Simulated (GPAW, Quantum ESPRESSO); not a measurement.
# Ni3Sn (Fm-3m): the Ni K absorption edge

Do two independent programs agree on the Ni K edge of Ni3Sn (Fm-3m)? The same cell and functional are run with XSpectra and with GPAW.

Calculated with Quantum ESPRESSO 7.5; core-hole supercells, plane-wave PAW LDA (first program; GPAW 26.7.0 follows as the second).

### Step 1. The starting structure

The structure is cubic, space group Fm-3m (No. 225). The conventional cell has a = 5.980 Å, b = 5.980 Å, c = 5.980 Å, α = 90.00°, β = 90.00°, γ = 90.00°. Nearest to Sn lie 8 Ni at 2.59 Å. Nearest to Ni lie 4 Sn at 2.59 Å and 4 Ni at 2.59 Å. Ni has 8 Ni at 2.59 Å nearest. Farther neighbours are not listed.

### Step 2. Ground state of the crystal (Quantum ESPRESSO)

The ground state comes first: it tells whether the system has a gap, which decides how the excited electron is treated.

File scf.in:

```
&control
   calculation='scf', prefix='x', pseudo_dir='../pp', outdir='tmp', tprnfor=.true.
/
&system
   ibrav=0, nat=4, ntyp=3, nbnd=30
   ecutwfc=47, ecutrho=280
   occupations='smearing', smearing='mv', degauss=0.015
   nspin=2
   starting_magnetization(2)=0.20
   starting_magnetization(3)=0.20
/
&electrons
   conv_thr=4.0e-08, electron_maxstep=120
   mixing_beta=0.3, mixing_mode='local-TF'
/
ATOMIC_SPECIES
Sn 1.0 Sn.lda-dn-kjpaw.UPF
Ni3 1.0 Ni.lda-n-kjpaw.UPF
Ni 1.0 Ni.lda-n-kjpaw.UPF
CELL_PARAMETERS angstrom
  0.00000000 2.99000000 2.99000000
  2.99000000 0.00000000 2.99000000
  2.99000000 2.99000000 0.00000000
ATOMIC_POSITIONS crystal
Sn   0.00000000 0.00000000 0.00000000
Ni3  0.75000000 0.75000000 0.75000000
Ni   0.25000000 0.25000000 0.25000000
Ni   0.50000000 0.50000000 0.50000000
K_POINTS automatic
8 8 8 0 0 0
```

File Sn.lda-dn-kjpaw.ld1.in:

```
&input
   title='Sn', zed=50., rel=1, iswitch=3, dft='PZ',
   config='[Kr] 5s2 5p2 4d10'
/
&inputp
   file_pseudopw='Sn.lda-dn-kjpaw.UPF', author='',
   lpaw=.true.,
   pseudotype=3,
   lloc=-1,
   rcloc=1.9,
   which_augfun='PSQ',
   rmatch_augfun_nc=.true.,
   nlcc=.true.,
   new_core_ps=.true.,
   rcore=1.2,
   tm=.true.,
   lgipaw_reconstruction=.true., use_paw_as_gipaw=.true.
/
6
5S  1  0  2.00  0.00  1.80  2.00  0.0
5S  1  0  0.00  3.00  1.80  2.00  0.0
5P  2  1  2.00  0.00  2.00  2.30  0.0
5P  2  1  0.00  6.00  2.00  2.30  0.0
4D  3  2 10.00  0.00  1.30  1.60  0.0
4D  3  2  0.00  4.50  1.30  1.60  0.0
```

File Ni.lda-n-kjpaw.ld1.in:

```
&input
   title='Ni', zed=28., rel=1, iswitch=3, dft='PZ',
   config='[Ar] 4s2 4p0 3d8'
/
&inputp
   file_pseudopw='Ni.lda-n-kjpaw.UPF', author='',
   lpaw=.true.,
   pseudotype=3,
   lloc=-1,
   rcloc=2.1,
   which_augfun='PSQ',
   rmatch_augfun_nc=.true.,
   nlcc=.true.,
   new_core_ps=.true.,
   rcore=1.0,
   tm=.true.,
   lgipaw_reconstruction=.true., use_paw_as_gipaw=.true.
/
6
4S 1 0 2.00  0.00  1.30  2.20  0.0
4S 1 0 0.00  6.30  1.30  2.20  0.0
4P 2 1 0.00  0.00  1.30  2.20  0.0
4P 2 1 0.00  6.50  1.30  2.20  0.0
3D 3 2 8.00  0.00  1.30  1.80  0.0
3D 3 2 0.00 -0.40  1.30  1.80  0.0
```

Launch:

```console
OMP_NUM_THREADS=1 mpirun --oversubscribe --bind-to none -np 4 pw.x -nk 4 -in scf.in > scf.out
```

What it wrote:

```text
     [... banner and references ...]
using ibrav=0 with symmetry is DISCOURAGED, use correct ibrav instead

     G-vector sticks info
     --------------------

     Using Slab Decomposition

     bravais-lattice index     =            0
     lattice parameter (alat)  =       7.9907  a.u.
     unit-cell volume          =     360.7781 (a.u.)^3
     number of atoms/cell      =            4
     number of atomic types    =            3
     number of electrons       =        44.00
     number of Kohn-Sham states=           30
     kinetic-energy cutoff     =      47.0000  Ry
     charge density cutoff     =     280.0000  Ry
     scf convergence threshold =      4.0E-08
     mixing beta               =       0.3000
     number of iterations used =            8  local-TF  mixing
     Exchange-correlation= SLA  PZ   NOGX NOGC
                           (   1   1   0   0   0   0   0)

     celldm(1)=   7.990704  celldm(2)=   0.000000  celldm(3)=   0.000000
     celldm(4)=   0.000000  celldm(5)=   0.000000  celldm(6)=   0.000000

     crystal axes: (cart. coord. in units of alat)
               a(1) = (   0.000000   0.707107   0.707107 )
               a(2) = (   0.707107   0.000000   0.707107 )
               a(3) = (   0.707107   0.707107   0.000000 )

     reciprocal axes: (cart. coord. in units 2 pi/alat)
               b(1) = ( -0.707107  0.707107  0.707107 )
               b(2) = (  0.707107 -0.707107  0.707107 )
               b(3) = (  0.707107  0.707107 -0.707107 )

     PseudoPot. #1 for Sn:     Pseudo is Projector augmented-wave + core cor, Zval = 14.0

     PseudoPot. #2 for Ni:     Pseudo is Projector augmented-wave + core cor, Zval = 10.0

     PseudoPot. #3 for Ni:     Pseudo is Projector augmented-wave + core cor, Zval = 10.0

     atomic species   valence    mass     pseudopotential
     Sn               14.00     1.00000     Sn( 1.00)
     Ni3              10.00     1.00000     Ni( 1.00)
     Ni               10.00     1.00000     Ni( 1.00)

     Starting magnetic structure
     atomic species   magnetization
     Sn              0.000
     Ni3             0.200
     Ni              0.200

     24 Sym. Ops. (no inversion) found

   Cartesian axes

     site n.     atom                  positions (alat units)
         1        Sn     tau(   1) = (   0.0000000   0.0000000   0.0000000  )
         2        Ni3    tau(   2) = (   1.0606602   1.0606602   1.0606602  )
         3        Ni     tau(   3) = (   0.3535534   0.3535534   0.3535534  )
         4        Ni     tau(   4) = (   0.7071068   0.7071068   0.7071068  )

     number of k points=    29  Marzari-Vanderbilt smearing, width (Ry)=  0.0150
                       cart. coord. in units 2pi/alat
        k(    1) = (   0.0000000   0.0000000   0.0000000), wk =   0.0019531
        k(    2) = (   0.0883883   0.0883883  -0.0883883), wk =   0.0156250
        k(    3) = (   0.1767767   0.1767767  -0.1767767), wk =   0.0156250
        k(    4) = (   0.2651650   0.2651650  -0.2651650), wk =   0.0156250
        k(    5) = (  -0.3535534  -0.3535534   0.3535534), wk =   0.0078125
[...]
k(   27) = (   0.0000000  -0.3535534   0.5303301), wk =   0.0468750
        k(   28) = (  -0.7071068   0.1767767  -0.0000000), wk =   0.0234375
        k(   29) = (  -0.7071068   0.3535534   0.0000000), wk =   0.0117188

     Dense  grid:    28571 G-vectors     FFT dimensions: (  45,  45,  45)

     Smooth grid:    15665 G-vectors     FFT dimensions: (  36,  36,  36)

     Generating pointlists ...
     new r_m :   0.2526 (alat units)  2.0185 (a.u.) for type    1
     new r_m :   0.2526 (alat units)  2.0185 (a.u.) for type    2
     new r_m :   0.2526 (alat units)  2.0185 (a.u.) for type    3

     Initial potential from superposition of free atoms

     starting charge      43.9983, renormalised to      44.0000
[...]
k =-0.1768-0.3536 0.3536 (  1956 PWs)   bands (ev):

[...]
k =-0.0884-0.2652 0.2652 (  1961 PWs)   bands (ev):

[...]
k = 0.0000-0.1768 0.1768 (  1955 PWs)   bands (ev):

[...]
k = 0.3536 0.0000 0.0000 (  1964 PWs)   bands (ev):

[...]
k =-0.1768-0.5303 0.5303 (  1961 PWs)   bands (ev):

[...]
k = 0.0000-0.3536 0.3536 (  1959 PWs)   bands (ev):

[...]
k = 0.5303-0.0000 0.0000 (  1972 PWs)   bands (ev):

[...]
k = 0.0000-0.5303 0.5303 (  1938 PWs)   bands (ev):

[...]
k =-0.7071 0.0000 0.0000 (  1964 PWs)   bands (ev):

[...]
k = 0.3536 0.1768 0.0000 (  1969 PWs)   bands (ev):

[...]
k = 0.0000-0.3536 0.5303 (  1966 PWs)   bands (ev):

[...]
k =-0.7071 0.1768-0.0000 (  1956 PWs)   bands (ev):

[...]
k =-0.7071 0.3536 0.0000 (  1964 PWs)   bands (ev):

[...]
------ SPIN DOWN ----------

          k = 0.0000 0.0000 0.0000 (  1989 PWs)   bands (ev):

[...]
k = 0.1768 0.0000 0.0000 (  1965 PWs)   bands (ev):

[...]
k = 0.2652 0.0884-0.0884 (  1967 PWs)   bands (ev):

[...]
k = 0.3536 0.1768-0.1768 (  1962 PWs)   bands (ev):

[...]
k = 0.0000-0.1768 0.1768 (  1955 PWs)   bands (ev):

[...]
k = 0.3536 0.0000 0.0000 (  1964 PWs)   bands (ev):

[...]
k = 0.4419 0.0884-0.0884 (  1972 PWs)   bands (ev):

[...]
k = 0.0000-0.3536 0.3536 (  1959 PWs)   bands (ev):

[...]
k = 0.5303-0.0000 0.0000 (  1972 PWs)   bands (ev):

[...]
k = 0.0000-0.5303 0.5303 (  1938 PWs)   bands (ev):

[...]
k =-0.7071 0.0000 0.0000 (  1964 PWs)   bands (ev):

[...]
k = 0.3536 0.1768 0.0000 (  1969 PWs)   bands (ev):

[...]
k =-0.1768-0.3536 0.5303 (  1980 PWs)   bands (ev):

[...]
k =-0.1768-0.5303 0.7071 (  1971 PWs)   bands (ev):

[...]
k =-0.0884-0.4419 0.6187 (  1958 PWs)   bands (ev):

[...]
k = 0.0000-0.3536 0.5303 (  1966 PWs)   bands (ev):

[...]
17.9560  19.6690  20.3406  22.0796  23.3153  23.6106

          k =-0.7071 0.1768-0.0000 (  1956 PWs)   bands (ev):

[...]
17.1896  17.9714  22.4830  23.1485  25.2688  26.5019

          k =-0.7071 0.3536 0.0000 (  1964 PWs)   bands (ev):

    -7.4661  -7.4661  -7.4465  -7.4148  -7.3996   5.6257   8.6108   8.6108
     9.4900  10.9664  11.4300  11.4300  11.5803  11.9276  11.9276  12.2002
    12.4496  12.9774  13.0448  13.0462  13.0462  13.3421  13.3421  13.4022
    19.2253  19.6573  20.1748  20.1748  25.8297  25.8297

     the Fermi energy is    13.6772 ev

!    total energy              =    -973.79070301 Ry
     total all-electron energy =    -21454.223278 Ry
     estimated scf accuracy    <       0.00000001 Ry
     smearing contrib. (-TS)   =       0.00230509 Ry
     internal energy E=F+TS    =    -973.79300810 Ry

     The total energy is F=E-TS. E is the sum of the following terms:
     one-electron contribution =     -66.71185138 Ry
     hartree contribution      =      92.55853856 Ry
     xc contribution           =    -170.62994326 Ry
     ewald contribution        =    -315.64995030 Ry
     one-center paw contrib.   =    -513.35980173 Ry

     total magnetization       =    -0.00 Bohr mag/cell
     absolute magnetization    =     0.00 Bohr mag/cell

     convergence has been achieved in  15 iterations

     Forces acting on atoms (cartesian axes, Ry/au):

     atom    1 type  1   force =    -0.00000000   -0.00000000   -0.00000000
     atom    2 type  2   force =    -0.00000000   -0.00000000    0.00000000
     atom    3 type  3   force =     0.00000000    0.00000000   -0.00000000
     atom    4 type  3   force =     0.00000000   -0.00000000    0.00000000

     Total force =     0.000000     Total SCF correction =     0.000000

     XML data file, charge density, pseudopotentials, collected wavefunctions

=------------------------------------------------------------------------------=
   JOB DONE.
=------------------------------------------------------------------------------=
```

The job ended after 23 s (4 MPI ranks of Arm Neoverse V2, shared host; peak memory 0.11 GiB).

Absorbing atoms carry a label of their own (element plus a letter or digit), as the spectrum program needs them as separate species.

The mesh shows no gap, so the system is treated as a metal and the core electron is put at the Fermi level (neutral cell).

### Step 3. Spectrum without a core hole, Ni atom 2 (Quantum ESPRESSO)

This cheap baseline ignores the attraction of the hole: it shows the absorber's empty states as they are in the ground state.

The absorber has 3 Ni at 2.59 Å, 4 Sn at 2.59 Å, 1 Ni at 2.59 Å and 6 Ni at 2.99 Å (cube and octahedron, as in bcc, site symmetry -43m).

File xspectra.in:

```
&input_xspectra
   calculation='xanes_dipole', edge='K'
   prefix='x', outdir='tmp', xiabs=2, xe0=13.6772
   xonly_plot=.false., x_save_file='xanes.sav'
   xniter=3000, xcheck_conv=20, xerror=0.005
   xcoordcrys=.false., xepsilon(1)=1, xepsilon(2)=0, xepsilon(3)=0
/
&plot
   xnepoint=230, xemin=-10, xemax=45, terminator=.true., cut_occ_states=.true.
   xgamma=0.72
/
&pseudos
   filecore='../Ni.wfc'
/
&cut_occ
   cut_desmooth=0.1, cut_stepl=0.05, cut_stepu=0.05, cut_ierror=1e-5
/
7 7 7 0 0 0
```

Launch:

```console
OMP_NUM_THREADS=1 mpirun --oversubscribe --bind-to none -np 4 xspectra.x -nk 4 -in xspectra.in > xspectra.out
```

What it wrote:

```text
     [... banner and references ...]
Reading input_file

     calculation: xanes_dipole

     xepsilon  [cartesian coordinates]:   1.000000   0.000000   0.000000

     xonly_plot: FALSE
        => complete calculation: Lanczos + spectrum plot

     filecore (core-wavefunction file): ../Ni.wfc

     main plot parameters:
        cut_occ_states: TRUE
        gamma_mode:  constant
        -> using xgamma [eV]:  0.72
        xemin [eV]: -10.00
        xemax [eV]:  45.00
        xnepoint:  230
        xe0 [eV]:  13.677200 (energy zero read in input file)

[...]
Results of STEP 1 successfully written in x_save_file
     x_save_file name:
     ->  xanes.sav
     x_save_file version:  2

     ... End STEP 1 ...

     ... Begin STEP 2 ...

     The spectrum is calculated using the following parameters:
        xe0 [eV]:   13.6772
        the occupied states are elimintate from the spectrum
        xemin [eV]: -10.00
        xemax [eV]:  45.00
        xnepoint:  230
        constant broadening parameter [eV]:    0.720
        Core level energy [eV]:  -8333.
         (from electron binding energy of neutral atoms in X-ray data booklet)

     Cross-section successfully written in xanes.dat

     ... End STEP 2 ...

                                END JOB XSpectra
```

Wall time 51 s (4 MPI ranks); peak memory 0.1 GiB; 3.4 min of CPU time.

The Ni K spectrum, Ni atom 2, no core hole (energy from the energy zero of the input (xe0, at the border of filled and empty states); intensity scaled to a mean of 1 over the first 20 eV; the points at xe0, where the cut of filled states can leave a spike, are interpolated):

```csv
E (eV),intensity
-2.00,0.06
-1.25,0.09
-0.50,0.14
0.25,0.25
1.00,0.32
1.75,0.35
2.50,0.35
3.25,0.44
4.00,0.54
4.75,0.65
5.50,0.77
6.25,0.76
7.00,0.86
7.75,1.01
8.50,0.93
9.25,0.90
10.00,1.10
10.75,1.19
11.50,1.11
12.25,1.07
13.00,1.35
13.75,1.72
14.50,1.83
15.25,1.65
16.00,1.62
16.75,1.72
17.50,1.48
18.25,1.07
19.00,0.91
19.75,0.94
20.50,1.09
21.25,1.10
22.00,1.08
22.75,1.26
23.50,1.33
24.25,1.26
25.00,1.28
25.75,1.18
26.50,1.20
27.25,1.12
28.00,1.12
28.75,1.23
29.50,1.38
30.25,1.54
31.00,1.70
31.75,1.72
```

Main maxima below 30 eV (height): 8.0 eV (1.03), 10.9 eV (1.20), 14.5 eV (1.83), 16.7 eV (1.73), 20.7 eV (1.13), 23.4 eV (1.33) and 26.5 eV (1.20). A K edge sees empty p states, which here mix into the lowest empty bands, so that weight starts at the zero.

### Step 4. Supercell without a hole, the energy reference (Quantum ESPRESSO)

The photon energy needs a difference of total energies, so the cell and mesh of the coming hole run are first run without a hole.

File scf.in:

```
&control
   calculation='scf', prefix='x', pseudo_dir='../pp', outdir='tmp', tprnfor=.true.
/
&system
   ibrav=0, nat=16, ntyp=2, nbnd=121
   ecutwfc=47, ecutrho=280
   occupations='smearing', smearing='mv', degauss=0.015
   nspin=2
   starting_magnetization(2)=0.20
/
&electrons
   conv_thr=1.6e-07, electron_maxstep=120
   mixing_beta=0.3, mixing_mode='local-TF'
/
ATOMIC_SPECIES
Sn 1.0 Sn.lda-dn-kjpaw.UPF
Ni 1.0 Ni.lda-n-kjpaw.UPF
CELL_PARAMETERS angstrom
  0.00000000 -5.98000000 0.00000000
  -5.98000000 0.00000000 0.00000000
  0.00000000 0.00000000 -5.98000000
ATOMIC_POSITIONS crystal
Sn   0.00000000 0.00000000 0.00000000
Sn   0.50000000 0.00000000 0.50000000
Sn   0.00000000 0.50000000 0.50000000
Sn   0.50000000 0.50000000 0.00000000
Ni   0.25000000 0.25000000 0.25000000
Ni   0.75000000 0.25000000 0.75000000
Ni   0.25000000 0.75000000 0.75000000
Ni   0.75000000 0.75000000 0.25000000
Ni   0.75000000 0.75000000 0.75000000
Ni   0.25000000 0.75000000 0.25000000
Ni   0.75000000 0.25000000 0.25000000
Ni   0.25000000 0.25000000 0.75000000
Ni   0.50000000 0.50000000 0.50000000
Ni   0.00000000 0.50000000 0.00000000
Ni   0.50000000 0.00000000 0.00000000
Ni   0.00000000 0.00000000 0.50000000
K_POINTS automatic
4 4 4 0 0 0
```

Launch:

```console
OMP_NUM_THREADS=1 mpirun --oversubscribe --bind-to none -np 4 pw.x -nk 4 -in scf.in > scf.out
```

What it wrote:

```text
     [... banner and references ...]
[banner, memory and clock lines left out]
Found identity + ( -0.5000  0.0000 -0.5000) symmetry
     This is a supercell, fractional translations are disabled
     using ibrav=0 with symmetry is DISCOURAGED, use correct ibrav instead

     G-vector sticks info

     bravais-lattice index     =            0
     lattice parameter (alat)  =      11.3006  a.u.
[...]
atom    3 type  1   force =    -0.00000000   -0.00000000   -0.00000000
[...]
atom   15 type  2   force =    -0.00000000   -0.00000000   -0.00000000
     atom   16 type  2   force =    -0.00000000   -0.00000000   -0.00000000

     Total force =     0.000008     Total SCF correction =     0.000020
     SCF correction compared to forces is large: reduce conv_thr to get better values

     XML data file, charge density, pseudopotentials, collected wavefunctions
[key lines of the parts left out:]
!    total energy              =   -3895.16352928 Ry
total magnetization       =    -0.00 Bohr mag/cell
the Fermi energy is    13.7205 ev
convergence has been achieved in  15 iterations
```

It took 3 min on 4 MPI ranks; peak memory 0.36 GiB.

Reference energy: -1167598.322 eV with the cores included.

### Step 5. The atom with a core hole (Quantum ESPRESSO)

The frozen core must hold the hole, so the absorber gets a data set of its own.

File Ni.lda-n-kjpaw-1sch.ld1.in:

```
&input
   title='Ni', zed=28., rel=1, iswitch=3, dft='PZ',
   config='1s1 2s2 2p6 3s2 3p6 4s2 4p0 3d9'
/
&inputp
   file_pseudopw='Ni.lda-n-kjpaw-1sch.UPF', author='',
   lpaw=.true.,
   pseudotype=3,
   lloc=-1,
   rcloc=2.1,
   which_augfun='PSQ',
   rmatch_augfun_nc=.true.,
   nlcc=.true.,
   new_core_ps=.true.,
   rcore=1.0,
   tm=.true.,
   zval=11,
   lgipaw_reconstruction=.true., use_paw_as_gipaw=.true.
/
6
4S  1  0  2.00  0.00  1.30  2.20  0.0
4S  1  0  0.00  6.30  1.30  2.20  0.0
4P  2  1  0.00  0.00  1.30  2.20  0.0
4P  2  1  0.00  6.50  1.30  2.20  0.0
3D  3  2  9.00  0.00  1.30  1.80  0.0
3D  3  2  0.00  -0.40  1.30  1.80  0.0
```

Launch:

```console
ld1.x < Ni.lda-n-kjpaw-1sch.ld1.in > Ni.lda-n-kjpaw-1sch.ld1.out
```

What it wrote:

```text
     [... banner and references ...]
PAW data will be used for GIPAW calculation
     --------------------------- All-electron run ----------------------------

     Ni
     scalar relativistic calculation

     atomic number is 28.00
     dft =PZ   lsd =0 sic =0 latt =0  beta=0.20 tr2=1.0E-14
     Exchange-correlation= PZ
                           (   1   1   0   0   0   0   0)
     mesh =1195 r(mesh) =  98.77016 a.u. xmin = -7.00 dx = 0.01250
     1 Ry =  13.60569312 eV, c = 137.03599908

     n l     nl                  e(Ry)          e(Ha)          e(eV)
     1 0     1S 1( 1.00)      -625.5175      -312.7587     -8510.5985
     2 0     2S 1( 2.00)       -76.5321       -38.2661     -1041.2727
     2 1     2P 1( 6.00)       -67.5828       -33.7914      -919.5115
[...]
final scf error:  6.0E-15 reached in  25 iterations

     Etot =   -2422.963619 Ry,   -1211.481809 Ha,  -32966.099443 eV

     Ekin =    2449.761399 Ry,    1224.880700 Ha,   33330.701820 eV
     Encl =   -5980.498563 Ry,   -2990.249281 Ha,  -81368.828166 eV
     Eh   =    1215.055174 Ry,     607.527587 Ha,   16531.667824 eV
     Exc  =    -107.281629 Ry,     -53.640814 Ha,   -1459.640922 eV

     normalization and overlap integrals

     s(1S/1S) =  1.000000  <r> =   0.0536  <r2> =    0.0039  r(max) =   0.0353
     s(1S/2S) = -0.003855
     s(1S/3S) = -0.001432
     s(1S/4S) = -0.000346
     s(2S/2S) =  1.000000  <r> =   0.2391  <r2> =    0.0674  r(max) =   0.2004
[...]
s(2P/2P) =  1.000000  <r> =   0.2074  <r2> =    0.0527  r(max) =   0.1581
     s(2P/3P) = -0.000683
     s(2P/4P) = -0.000103
     s(3S/3S) =  1.000000  <r> =   0.7205  <r2> =    0.6004  r(max) =   0.6174
[...]
Ekin =    2449.761399 Ry,    1224.880700 Ha,   33330.701820 eV
     Encl =   -5980.498563 Ry,   -2990.249281 Ha,  -81368.828166 eV
     Eh   =    1215.055174 Ry,     607.527587 Ha,   16531.667824 eV
     Exc  =    -107.281629 Ry,     -53.640814 Ha,   -1459.640922 eV

     normalization and overlap integrals

[...]
s(2S/4S) = -0.000199
     s(2P/2P) =  1.000000  <r> =   0.2074  <r2> =    0.0527  r(max) =   0.1581
     s(2P/3P) = -0.000683
     s(2P/4P) = -0.000103
     s(3S/3S) =  1.000000  <r> =   0.7205  <r2> =    0.6004  r(max) =   0.6174
     s(3S/4S) = -0.000116
     s(3P/3P) =  1.000000  <r> =   0.7471  <r2> =    0.6603  r(max) =   0.6174
     s(3P/4P) = -0.000063
     s(4S/4S) =  1.000000  <r> =   2.7447  <r2> =    8.8232  r(max) =   2.1821
     s(4P/4P) =  1.000000  <r> =   4.1575  <r2> =   21.0528  r(max) =   3.0966
     s(3D/3D) =  1.000000  <r> =   0.9526  <r2> =    1.2323  r(max) =   0.5947

     ------------------------ End of All-electron run ------------------------

     ---------------------- Testing the pseudopotential ----------------------

     Ni
     scalar relativistic calculation

     atomic number is 28.00   valence charge is 11.00
     dft = SLA  PZ   NOGX NOGC   lsd =0 sic =0 latt =0  beta=0.20 tr2=1.0E-14
     mesh =1195 r(mesh) =  98.77016 xmin = -7.00 dx = 0.01250

     n l     nl             e AE (Ry)        e PS (Ry)    De AE-PS (Ry)
[...]
2 1     4P   1( 0.00)       -0.09875       -0.09875        0.00000
     3 2     3D   1( 9.00)       -0.74339       -0.74340        0.00000

     eps = 1.6E-15  iter =  4

     Etot =   -2422.963619 Ry,   -1211.481809 Ha,  -32966.099443 eV
     Etotps =  -185.637683 Ry,     -92.818842 Ha,   -2525.729353 eV

     Ekin =     187.049430 Ry,      93.524715 Ha,    2544.937146 eV
     Encl =    -362.496068 Ry,    -181.248034 Ha,   -4932.010263 eV
     Ehrt =      97.090578 Ry,      48.545289 Ha,    1320.984613 eV
     Ecxc =    -107.281624 Ry,     -53.640812 Ha,   -1459.640849 eV
     (Ecc =     -20.644917 Ry,     -10.322458 Ha,    -280.888400 eV)

     ---------------------- End of pseudopotential test ----------------------
```

Wall time 0.69 s (1 MPI rank); peak memory 0.12 GiB.

Removing the core electron and adding it to the valence shell costs the free atom 8342.3 eV.

(Continued in part 2 of 4.)

[Banner, clock and machine lines of the logs are left out without a mark of their own.]

[Logs are printed without paths, hosts, clocks, repeated set-up lines and the standing remarks that a program may print on its own settings, such as how far it seeks lower states.]

[Hosts, paths, dates, database ids (printed as entryN), source tags and the programs' standing remarks are cut or masked in the printed files.]

[Lists of maxima count a maximum above −3 eV only where it reaches 4 % of the highest in the window and stands out from its surroundings by 2 % of it (1.5 % where it reaches 55 %); shoulders and weaker maxima are passed over, and of the rest the first, up to two pre-edge ones and the few strongest are named.]
